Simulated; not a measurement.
## The self-interstitial Ga_i (6-fold void) in GaN (P6_3mc) at charge 0

How does the lattice of GaN (P6_3mc) respond to Ga_i (6-fold void) at charge 0, and which states lie at the filling edge? The model is a cell of 72 host atoms with 1 Ga put in.

Main program and level: unnamed code; plane-wave PAW DFT, r2SCAN and HSE06; relaxation and single points of a defect supercell.

## 1. Starting point

The cell holds 73 atoms: 37 Ga and 36 N. Cell: a = 9.549 Å, b = 9.549 Å, c = 10.367 Å, α = 90.0°, β = 90.0°, γ = 120.0°. It derives from GaN (space group P6_3mc). Nearest the centre at fractional (0.667, 0.667, 0.094): Ga73 at 0.00 Å, N60 at 2.08 Å, Ga62 at 2.08 Å, N68 at 2.08 Å, Ga70 at 2.08 Å, N36 at 2.08 Å, Ga38 at 2.08 Å, Ga41 at 2.45 Å.

Coordinates:

```xyz
73
Lattice="9.5493 0.0000 0.0000 -4.7746 8.2699 0.0000 0.0000 0.0000 10.3672" Properties=species:S:1:pos:R:3 pbc="T T T"
Ga    1.5915    0.9189    2.5871
Ga    0.0000    1.8377    5.1789
N     1.5915    0.9189    4.5403
N     0.0000    1.8377    1.9485
Ga    1.5915    0.9189    7.7707
Ga    0.0000    1.8377   10.3625
N     1.5915    0.9189    9.7239
N     0.0000    1.8377    7.1321
Ga    0.0000    3.6755    2.5871
Ga   -1.5916    4.5944    5.1789
N     0.0000    3.6755    4.5403
N    -1.5916    4.5944    1.9485
Ga    0.0000    3.6755    7.7707
Ga   -1.5916    4.5944   10.3625
N     0.0000    3.6755    9.7239
N    -1.5916    4.5944    7.1321
Ga   -1.5916    6.4322    2.5871
Ga   -3.1831    7.3510    5.1789
N    -1.5916    6.4322    4.5403
N    -3.1831    7.3510    1.9485
Ga   -1.5916    6.4322    7.7707
Ga   -3.1831    7.3510   10.3625
N    -1.5916    6.4322    9.7239
N    -3.1831    7.3510    7.1321
Ga    4.7747    0.9189    2.5871
Ga    3.1831    1.8377    5.1789
N     4.7747    0.9189    4.5403
N     3.1831    1.8377    1.9485
Ga    4.7747    0.9189    7.7707
Ga    3.1831    1.8377   10.3625
N     4.7747    0.9189    9.7239
N     3.1831    1.8377    7.1321
Ga    3.1832    3.6755    2.5871
Ga    1.5915    4.5944    5.1789
N     3.1832    3.6755    4.5403
N     1.5915    4.5944    1.9485
Ga    3.1832    3.6755    7.7707
Ga    1.5915    4.5944   10.3625
N     3.1832    3.6755    9.7239
N     1.5915    4.5944    7.1321
Ga    1.5916    6.4322    2.5871
Ga    0.0000    7.3510    5.1789
N     1.5916    6.4322    4.5403
N     0.0000    7.3510    1.9485
Ga    1.5916    6.4322    7.7707
Ga    0.0000    7.3510   10.3625
N     1.5916    6.4322    9.7239
N     0.0000    7.3510    7.1321
Ga    7.9577    0.9189    2.5871
Ga    6.3662    1.8377    5.1789
N     7.9577    0.9189    4.5403
N     6.3662    1.8377    1.9485
Ga    7.9577    0.9189    7.7707
Ga    6.3662    1.8377   10.3625
N     7.9577    0.9189    9.7239
N     6.3662    1.8377    7.1321
Ga    6.3662    3.6755    2.5871
Ga    4.7746    4.5944    5.1789
N     6.3662    3.6755    4.5403
N     4.7746    4.5944    1.9485
Ga    6.3662    3.6755    7.7707
Ga    4.7746    4.5944   10.3625
N     6.3662    3.6755    9.7239
N     4.7746    4.5944    7.1321
Ga    4.7746    6.4322    2.5871
Ga    3.1831    7.3510    5.1789
N     4.7746    6.4322    4.5403
N     3.1831    7.3510    1.9485
Ga    4.7746    6.4322    7.7707
Ga    3.1831    7.3510   10.3625
N     4.7746    6.4322    9.7239
N     3.1831    7.3510    7.1321
Ga    3.1831    5.5133    0.9719
```

Known beforehand: the electronic dielectric constant, (5.84, 5.84, 6.02), and the static one, (10.10, 10.10, 11.18), computed on the host (DFPT, PBEsol).

The cell's shortest repeat is 9.5 Å.

Spin is on, and the cell's moment is fixed at 1 μB.

## 2. Geometry, r2SCAN

Each atom starts 0.05 Å or so off its site in a random direction: a symmetric start keeps its symmetry, and would miss off-centre moves and Jahn–Teller distortions. Forces are taken at one point at (¼, ¼, ¼). The electron count is odd, so at least one spin is unpaired; this run locks the moment at 1 μB.

q0_M1.relax/input.yaml

```yaml
crystal:
  lattice:
    - [3.18308641, 0.0, 0.0]
    - [-1.5915432, 2.75663369, 0.0]
    - [0.0, 0.0, 5.18358056]
  atoms:
    - { symbol: Ga, position: [0.666667, 0.333333, 0.499108] }
    - { symbol: Ga, position: [0.333333, 0.666667, 0.999108] }
    - { symbol: "N", position: [0.666667, 0.333333, 0.875892] }
    - { symbol: "N", position: [0.333333, 0.666667, 0.375892] }
  supercell: [3, 3, 2]
  defects:
    - { interstitial: { symbol: Ga, position: [0.666667, 0.666667, 0.09375] } }
basis:
  ecutwfc: 500
  xc_grid: 2
hamiltonian:
  xc: r2scan
kpoints:
  mp_grid: { grid: [1, 1, 1], shift: [0.25, 0.25, 0.25] }
magnetization:
  spin_polarized: true
  initial_magnetization: 1
  spin_locking: { lock_magnetization: hard }
scf:
  occupations: { method: fixed }
  max_iter: 60
output:
  forces: true
  charged_corrections:
    epsilon: [5.84, 5.84, 6.02]
    static_epsilon: [10.1, 10.1, 11.18]
    defect_position: [0.666667, 0.666667, 0.09375]
relax:
  f_tol: 0.02
  max_steps: 60
  random_displacement: { amplitude: 0.05, seed: 8971 }
checkpoint:
  write: "../q0_M1.relax.run"
  compress: false
  write_wavefunctions: true
  write_every: 100000
```

Launch:

```sh
dft run input.yaml --threads 32 --pin off --max-ram 84787MiB --backend cuda --events-out ev --progress --plain --runs-dir out --max-vram 78GiB
```

Numbers of over 12 decimals in the logs are rounded to 6 here.

What it wrote:

```text
[... repeated set-up lines and file paths are left out, and long positions are rounded to six places ...]
Warning: This run holds its total moment fixed (magnetization.spin_locking.lock_magnetization: hard) and mixes its density by anderson or broyden (scf.mixing.algorithm, typed or taken by auto). [...]
Engine: dft, aarch64-unknown-linux-gnu
Pseudopotentials: kind: paw
Pseudopotential: Ga, paw, valence charge 13, recommended cutoff 500 eV (meta_gga), Ga.paw
Pseudopotential: N, paw, valence charge 5, recommended cutoff 500 eV (meta_gga), N.paw
Functional definition: r2SCAN
  parameter k0 = 0.174
  parameter k1 = 0.065
  parameter a1 = 4.9479
  exchange = r2scan_x(k0 = k0, k1 = k1, a1 = a1)
  correlation = r2scan_c
[...]
Crystal: 73 atoms, lattice volume = 818.710 Å³
Basis set: ecut = 500 eV, 20899 PW (Γ), exchange–correlation on 144×144×160 points (8 copies of the dense FFT grid, shifted against one another)
Bands: 404, of which v1, the nominal top of the filled ones, is band 331 counted from 1 (330 counted from 0)
Symmetry: 1 space group operations
k-points: 1
Non-local potential: Ga, projectors of the file, l = 0: 2, l = 1: 2, l = 2: 3, l = 3: 1
Non-local potential: N, projectors of the file, l = 0: 2, l = 1: 2, l = 2: 1
PAW form: soft (Blöchl's): semilocal exchange-correlation on the pseudo side does not see the compensation charge
PAW frozen core: Ga, regenerated for the run's functional (the file was generated under x = pbe(κ = 0.804, μ = 0.219515), c = pbe(β = 0.066725))
PAW frozen core: N, regenerated for the run's functional (the file was generated under x = pbe(κ = 0.804, μ = 0.219515), c = pbe(β = 0.066725))
PAW one-centre angular grid: Ga, 590 points (default); XC on 160 Gauss nodes
PAW one-centre angular grid: N, 302 points (default); XC on 160 Gauss nodes
Initial density: superposition of atomic densities (chi_scale 0.1, normalization cell, long waves kept (reshape's long-wave potential 0.24 eV rms))
Starting moments: Σ|m| = 1 μB on 73 of 73 sites
Initial wavefunctions: pseudopotential atomic-orbital guess
[...]
Functional: x = r2scan, c = r2scan; τ floored in thin density (d = 2e-4 eV/Å³)
SCF iter   1: F=—  HF=-154144.084727 eV  |Δ(HF+E_count)|=         —  Δρ=5.35e-2 (↑5.22e-2 ↓5.35e-2)  dr2=8.60e1  dr2_τ=2.71e0  dr2_m=2.65e-2  M=1.000 μB ∫|m|=1.021 μB  Hψ=2340
preconditioner: auto → Resta (q_TF=auto, 2.633 Å⁻¹)  ε∞=4.5  [insulator: Δε(μ)=0.367 eV  Ē_g=17.946 eV  n_scr=242 (ndim 8)  ℏωp=33.4 eV  f_vac=0.000  ε∞_Penn≈4.5]
spin=Collinear: Resta preconditioning applied to the charge; magnetization (m = ρ↑ − ρ↓) channel mixes plain (no charge-response kernel on spin).
SCF iter   2: F=—  HF=-154129.972152 eV  |Δ(HF+E_count)|=    1.41e1  Δρ=3.27e-2 (↑3.27e-2 ↓3.24e-2)  dr2=3.03e1  dr2_τ=1.39e-1  dr2_m=1.28e-3  M=1.000 μB ∫|m|=1.093 μB  Hψ=1539  κ⁻¹=1.0e0(r=1)
[...]
SCF iter  11: F=-154127.406818 eV  HF=-154127.406810 eV  |Δ(HF+E_count)|=   1.65e-5  Δρ=2.47e-5 (↑2.40e-5 ↓2.47e-5)  dr2=8.53e-6  dr2_τ=8.37e-8  dr2_m=6.09e-8  M=1.000 μB ∫|m|=1.110 μB  Hψ=2138
SCF 1 converged in 11 iterations: F = -154127.406818 eV  dr2 = 8.53e-6
  greatest PAW one-centre occupation: 0.996 electrons in one spin orbital (limit 2), on the Ga atom at site 72 (counted from 0), in its partial waves of l = 2
relax step   1: F+E_penalty+E_count = -154127.40681783 eV  Δ(F+E_penalty+E_count) = +0.000e0 eV  max|allowed force component| = 5.210e0 eV/Å  Δτ_max = 0.0000 Å  (11 SCF iters, dr2 threshold 1.00e-5 eV, accepted)
[... the SCF cycles and remarks between the steps are left out from here to the last step ...]
relax step   2: F+E_penalty+E_count = -154130.82639185 eV  Δ(F+E_penalty+E_count) = -3.420e0 eV  max|allowed force component| = 2.000e0 eV/Å  Δτ_max = 0.1298 Å  (8 SCF iters, dr2 threshold 1.00e-4 eV, accepted)
relax step   5: F+E_penalty+E_count = -154132.24073676 eV  Δ(F+E_penalty+E_count) = -1.135e-1 eV  max|allowed force component| = 4.678e-1 eV/Å  Δτ_max = 0.0400 Å  (8 SCF iters, dr2 threshold 5.33e-5 eV, accepted)
relax step   8: F+E_penalty+E_count = -154132.60984759 eV  Δ(F+E_penalty+E_count) = -6.545e-2 eV  max|allowed force component| = 9.623e-1 eV/Å  Δτ_max = 0.0883 Å  (8 SCF iters, dr2 threshold 1.00e-4 eV, accepted)
relax step  11: F+E_penalty+E_count = -154132.81469136 eV  Δ(F+E_penalty+E_count) = +2.401e-2 eV  max|allowed force component| = 3.703e-1 eV/Å  Δτ_max = 0.1246 Å  (9 SCF iters, dr2 threshold 4.10e-6 eV, rejected (line search))
relax step  14: F+E_penalty+E_count = -154132.86569957 eV  Δ(F+E_penalty+E_count) = -1.642e-3 eV  max|allowed force component| = 3.398e-2 eV/Å  Δτ_max = 0.0179 Å  (10 SCF iters, accepted)
[...]
SCF iter   8: F=-154132.866025 eV  HF=-154132.866025 eV  |Δ(HF+E_count)|=   3.73e-8  Δρ=9.31e-7 (↑9.31e-7 ↓8.86e-7)  dr2=1.68e-8  dr2_τ=1.28e-10  dr2_m=1.90e-10  M=1.000 μB ∫|m|=1.177 μB  Hψ=2096
SCF 16 converged in 8 iterations: F = -154132.866025 eV  dr2 = 1.68e-8
relax step  16: F+E_penalty+E_count = -154132.86602526 eV  Δ(F+E_penalty+E_count) = -3.257e-4 eV  max|allowed force component| = 7.277e-3 eV/Å  Δτ_max = 0.0067 Å  (8 SCF iters, accepted)
[...]
NSCF: frozen V_eff on 1 k-points
the band table was solved once a step of the walk had ended and its energy, with any forces and stress, was formed, with the checks that follow a solve (3797 applications of the Hamiltonian). They found nothing against the state; [...]
[...]
iter 1 solved again at ethr=2.59e-12 eV; its pass at ethr=3.10e-3 eV (dr2=1.71e-8 eV) is discarded
SCF iter   1: F=—  HF=-154132.866025 eV  |Δ(HF+E_count)|=         —  Δρ=9.31e-7 (↑9.31e-7 ↓8.86e-7)  dr2=1.68e-8  dr2_τ=1.28e-10  dr2_m=1.90e-10  M=1.000 μB ∫|m|=1.177 μB  Hψ=2905
[...]
SCF iter   2: F=-154132.866025 eV  HF=-154132.866025 eV  |Δ(HF+E_count)|=   2.36e-8  Δρ=6.99e-7 (↑6.95e-7 ↓6.99e-7)  dr2=1.01e-8  dr2_τ=6.94e-11  dr2_m=1.21e-11  M=1.000 μB ∫|m|=1.177 μB  Hψ=1587
SCF 17 converged in 2 iterations: F = -154132.866025 eV  dr2 = 1.01e-8
[...]
NSCF: frozen V_eff on 1 k-points
the band table was solved once a step of the walk had ended and its energy, with any forces and stress, was formed, with the checks that follow a solve (2906 applications of the Hamiltonian). They found nothing against the state; [...]
SCF converged after 2 iterations
Stability not checked: this state was not tested for a lower state beside it, because the mixer in use, unlike msr1, does not test its closes by its own steps (another_mixer; see scf.mixing.algorithm and scf.lower_state_search)
Magnetization: 1.0000 μB (331.0000 up, 330.0000 down)
Absolute magnetization: 1.1777 μB (∫|ρ↑−ρ↓|, with the PAW one-centre terms)
Spin contamination: 0.0063 ħ² per cell (⟨S²⟩ above its minimum at these occupations)
Per-site moments (μB) at R_I (Å): [(4.1862154200735277e-5, 0.801623), (0.000271317, 0.789104), (0.00112717, 0.800277), [... 6 left out ...]
Free energy (F): -154132.866025 eV
Harris-Foulkes:  -154132.866025 eV  (|F-HF|=2.38e-8)
Internal energy: -154132.866025 eV  (E = F + TS)
E sigma→0 (E₀):  -154132.866025 eV
Fermi energy:    12.552820 (↑ 12.552820, ↓ 11.221857) eV
--- Per-component energies (eV) ---
  E_band       = -386.429687
  E_kinetic    = 9039.879077
  E_local      = -71699.951479  (includes V_loc(G=0)·N_el)
  E_nonlocal   = 17577.509996
  E_hartree    = 33172.931686
  E_xc         = -4460.377783
  E_vxc        = -5250.243025  (∫ρ·V_xc dr)
  E_paw        = -78934.843974  (= ΣΔE_a)
  E_vpaw       = -16686.003056  (= ΣTr[D̂ρ^β])
  E_aug_tail   = -0.000887  (compensation charges beyond the density's cutoff)
  E_vtau       = 286.516540  (kinetic-family band-sum trace: ∫τ·v_τ [+ j·A + Jᵃ·Aᵃ] dr)
  E_ewald      = -58802.784751
  E_core_change = -25.227910  (= ΣΔE_core)
  E_smearing   = -0.000000  (= −TS)
  E_closure    = -0.000000  (closes the sum)
  Σ components = -154132.866025   (vs F -154132.866025, Δ=0.00e0)
--- Forces (eV/Å), atoms counted from 1 ---
  atom   1  Ga     0.00180369    -0.00007076     0.00077373
  atom   2  Ga     0.00265228    -0.00319164    -0.00075845
  [... 4 atoms left out ...]
  [... 67 more lines of this table ...]
  max |Σ_I F_I| component: 1.18e-3 eV/Å
--- Band table (eV) ---
  k-point 0 ↑: bands = ["-7.0163", "-6.7988", "-6.7430", "-6.6294", "-6.5114", "-6.4868", "-6.3945", "-6.3454", "-6.3121", "-6.2547", [... rest cut ...]
  k-point 0 ↓: bands = ["-6.9970", "-6.7833", "-6.7336", "-6.6122", "-6.4869", "-6.4760", "-6.3782", "-6.3397", "-6.2999", "-6.2403", [... rest cut ...]
--- Relaxed structure (16 steps of the walk, 13 accepted, 0 SCFs on fresh bases) ---
  F+E_penalty+E_count = -154132.86602526 eV   max|allowed force component| = 7.277e-3 eV/Å
  atoms:
    - { symbol: Ga, position: [0.222545, 0.110976, 0.247497] }
    - { symbol: Ga, position: [0.110803, 0.220621, 0.499433] }
    [... 4 atoms left out ...]
  [... 67 more lines of this table ...]
```

Elapsed: 20 s, on 1 × NVIDIA GB200 with 32 threads of Arm Neoverse V2, shared host; peak memory 2.3 GiB.

Step by step:

```
step  energy less that of the first step (eV)  largest force component (eV/Å)
   1                                   0.0000                          5.2097
   2                                  -3.4196                          2.0002
   3                                  -4.6601                          0.4176
   4                                  -4.7204                          0.9231
   5                                  -4.8339                          0.4678
   6                                  -5.0009                          0.7484
   7                                  -5.1376                          0.6561
   8                                  -5.2030                          0.9623
   9                                  -5.3498                          0.7295
  10                                  -5.4319                          0.2161
  11                                  -5.4079                          0.3703
  12                                  -5.4572                          0.0662
  13                                  -5.4378                          0.2763
  14                                  -5.4589                          0.0340
  15                                  -5.4586                          0.0734
  16                                  -5.4592                          0.0073
```

Relaxation steps 11, 13, 15 were tried and not accepted.

The atoms that moved most (Å, from the sites as typed, ahead of the random displacement, the mean shift of all atoms taken out):

```
atom      dx      dy      dz  length
 N36   0.086   0.054   0.847   0.853
Ga73  -0.600  -0.351   0.251   0.740
Ga38  -0.101  -0.073  -0.564   0.577
Ga41  -0.051   0.220   0.275   0.356
Ga33   0.150  -0.165   0.275   0.354
 N39   0.070  -0.092  -0.234   0.261
 N47  -0.051   0.094  -0.226   0.250
 N43  -0.006   0.127   0.201   0.238
```

The largest force component ends at 0.0073 eV/Å, within the tolerance of 0.02 eV/Å. The energy fell by 5.46 eV, counted from the randomly displaced start.

Neighbours of Ga73 at the end:

```
atom  distance (Å)
 N36         1.886
Ga38         2.193
 N60         2.411
Ga33         2.445
 N68         2.448
Ga41         2.448
Ga70         2.570
Ga62         2.582
```

(Part 1 of 2 ends here.)

[Logs are printed without paths, hosts, clocks, repeated set-up lines and the standing remarks that a program may print on its own settings, such as how far it seeks lower states.]

[Hosts, paths, dates, database ids (printed as entryN), source tags and the programs' standing remarks are cut or masked in the printed files.]

[A defect's name tells the site on which it was built; relaxed atoms can leave that site.]

[For some hosts the program warned that the k-mesh of the response run may be too coarse for force constants and the static dielectric constant; such warnings are not shown here.]
